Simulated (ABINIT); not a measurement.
An input for ABINIT 10.8.3 (AgBr (F-43m)):

```
acell 3*1.0 Angstrom
rprim 
  -0.000000000000 3.119896340000 3.119896340000
  3.119896340000 -0.000000000000 3.119896340000
  3.119896340000 3.119896340000 -0.000000000000
ntypat 2
znucl 47 35
natom 2
typat 1 2
xred 
  0.000000000000 0.000000000000 0.000000000000
  0.750000000000 0.750000000000 0.750000000000
pp_dirpath "pseudos"
pseudos "Ag.upf, Br.upf"
ecut 39
ngkpt 4 4 4
nshiftk 1
shiftk 0 0 0
kptopt 1
chksymbreak 0
istwfk *1
occopt 1
irdwfk 1
optdriver 4
nband 69
gwcalctyp 10
ecutsigx 39
symsigma 1
nkptgw 8
kptgw 
  0.0000000000 0.0000000000 0.0000000000
  0.2500000000 0.0000000000 0.0000000000
  0.5000000000 0.0000000000 0.0000000000
  0.2500000000 0.2500000000 0.0000000000
  0.5000000000 0.2500000000 0.0000000000
  -0.2500000000 0.2500000000 0.0000000000
  0.5000000000 0.5000000000 0.0000000000
  -0.2500000000 0.5000000000 0.2500000000
bdgw 
  6 20
  6 20
  6 20
  6 20
  6 20
  6 20
  6 20
  6 20
ecuteps 3.9
irdscr 1
ppmodel 1
irdqps 1
indata_prefix "in"
outdata_prefix "out"
tmpdata_prefix "tmp"
```

```sh
OMP_NUM_THREADS=1 mpirun -n 8 abinit run.abi > log
```

Question: Estimate wall time and host memory on 8 MPI ranks of Arm Neoverse V1, shared host.

It took 50 s; on shared hardware allow 25 s to 99 s. Peak host memory was 3.0 GiB.

[Paths, hosts, dates, memory and timing lines, banners, echoed tables and standing remarks are left out of the program output.]

[Logs are printed without paths, hosts, clocks, repeated set-up lines and the standing remarks that a program may print on its own settings, such as how far it seeks lower states.]

[Runs of the session that timed out or met a known fault of the program may be left out.]

[Hosts, paths, dates, database ids (printed as entryN), source tags and the programs' standing remarks are cut or masked in the printed files.]

[G0W0 gaps are taken among the corrected bands and points alone; a level outside them can change the order at an edge.]

[Where the unnamed code stands beside ABINIT at settings called matched, ABINIT's density can come from a denser mesh and the files from another edition; pairs whose starting gaps differed by over 0.03 eV were left out, so agreement reads better than it is.]
